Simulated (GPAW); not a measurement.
Two runs for the V K edge of atom 3 in VInO4 (Cmcm). Run A: GPAW, LDA + U (V 4 eV), full core hole (charged cell), 12-atom cell with 5.2 Å between holes, 3×3×3 k points, dipole transitions, Gaussian full width 1.01 eV up to 4 eV, rising linearly to 3.5 eV at 25 eV. Run B differs in one choice.

Energy from the lowest empty level; intensity scaled to a mean of 1 over the first 20 eV:

| E (eV) | A | B |
| --- | --- | --- |
| -2.0 | 0.00 | 0.00 |
| -1.0 | 0.00 | 0.00 |
| 0.0 | 0.11 | 0.10 |
| 1.0 | 2.18 | 2.07 |
| 2.0 | 1.82 | 2.86 |
| 3.0 | 0.18 | 0.19 |
| 4.0 | 0.11 | 0.10 |
| 5.0 | 0.30 | 0.23 |
| 6.0 | 0.17 | 0.31 |
| 7.0 | 0.11 | 0.11 |
| 8.0 | 0.32 | 0.26 |
| 9.0 | 0.46 | 0.45 |
| 10.0 | 0.51 | 0.48 |
| 11.0 | 0.70 | 0.65 |
| 12.0 | 0.71 | 0.68 |
| 13.0 | 0.93 | 0.81 |
| 14.0 | 1.24 | 1.13 |
| 15.0 | 1.24 | 1.20 |
| 16.0 | 1.35 | 1.24 |
| 17.0 | 1.71 | 1.55 |
| 18.0 | 2.09 | 1.94 |
| 19.0 | 2.42 | 2.32 |
| 20.0 | 2.51 | 2.61 |
| 21.0 | 2.27 | 2.56 |
| 22.0 | 1.92 | 2.23 |
| 23.0 | 1.66 | 1.88 |
| 24.0 | 1.50 | 1.63 |
| 25.0 | 1.43 | 1.50 |
| 26.0 | 1.45 | 1.47 |
| 27.0 | 1.51 | 1.53 |
| 28.0 | 1.51 | 1.57 |
| 29.0 | 1.48 | 1.55 |
| 30.0 | 1.49 | 1.51 |
| 31.0 | 1.57 | 1.53 |
| 32.0 | 1.68 | 1.61 |

**Question.** What was changed?
a) the broadening
b) the volume of the cell
c) the k mesh of the field
d) the size of the supercell

(b): run B changes the volume scale from 1 to 0.94. Against the first run the r.m.s. difference is 14 %. The highest intensity below 24 eV goes from 1.5 eV (3.49) to 1.6 eV (4.20). Other settings could leave a like mark; this is the one that was changed.

Run times and hardware (GPAW, LDA+U, spin-polarised, VInO4, 12 atoms, cutoff 500 eV), all on 4 MPI ranks of Arm Neoverse V1, shared host:

| run | k-mesh | spectrum's k-mesh | empty bands | core hole | wall time |
| --- | --- | --- | --- | --- | --- |
| SCF | 3×3×2 | – | – | – | 55 s |
| core-level spectrum | 3×3×3 | 3×3×3 | 109 | FCH | 2.3 min |
| core-level spectrum | 3×3×3 | 3×3×3 | 104 | FCH | 2.2 min |

[Hosts, paths, dates, database ids (printed as entryN), source tags and the programs' standing remarks are cut or masked in the printed files.]

[Lists of maxima count a maximum above −3 eV only where it reaches 4 % of the highest in the window and stands out from its surroundings by 2 % of it (1.5 % where it reaches 55 %); shoulders and weaker maxima are passed over, and of the rest the first, up to two pre-edge ones and the few strongest are named.]
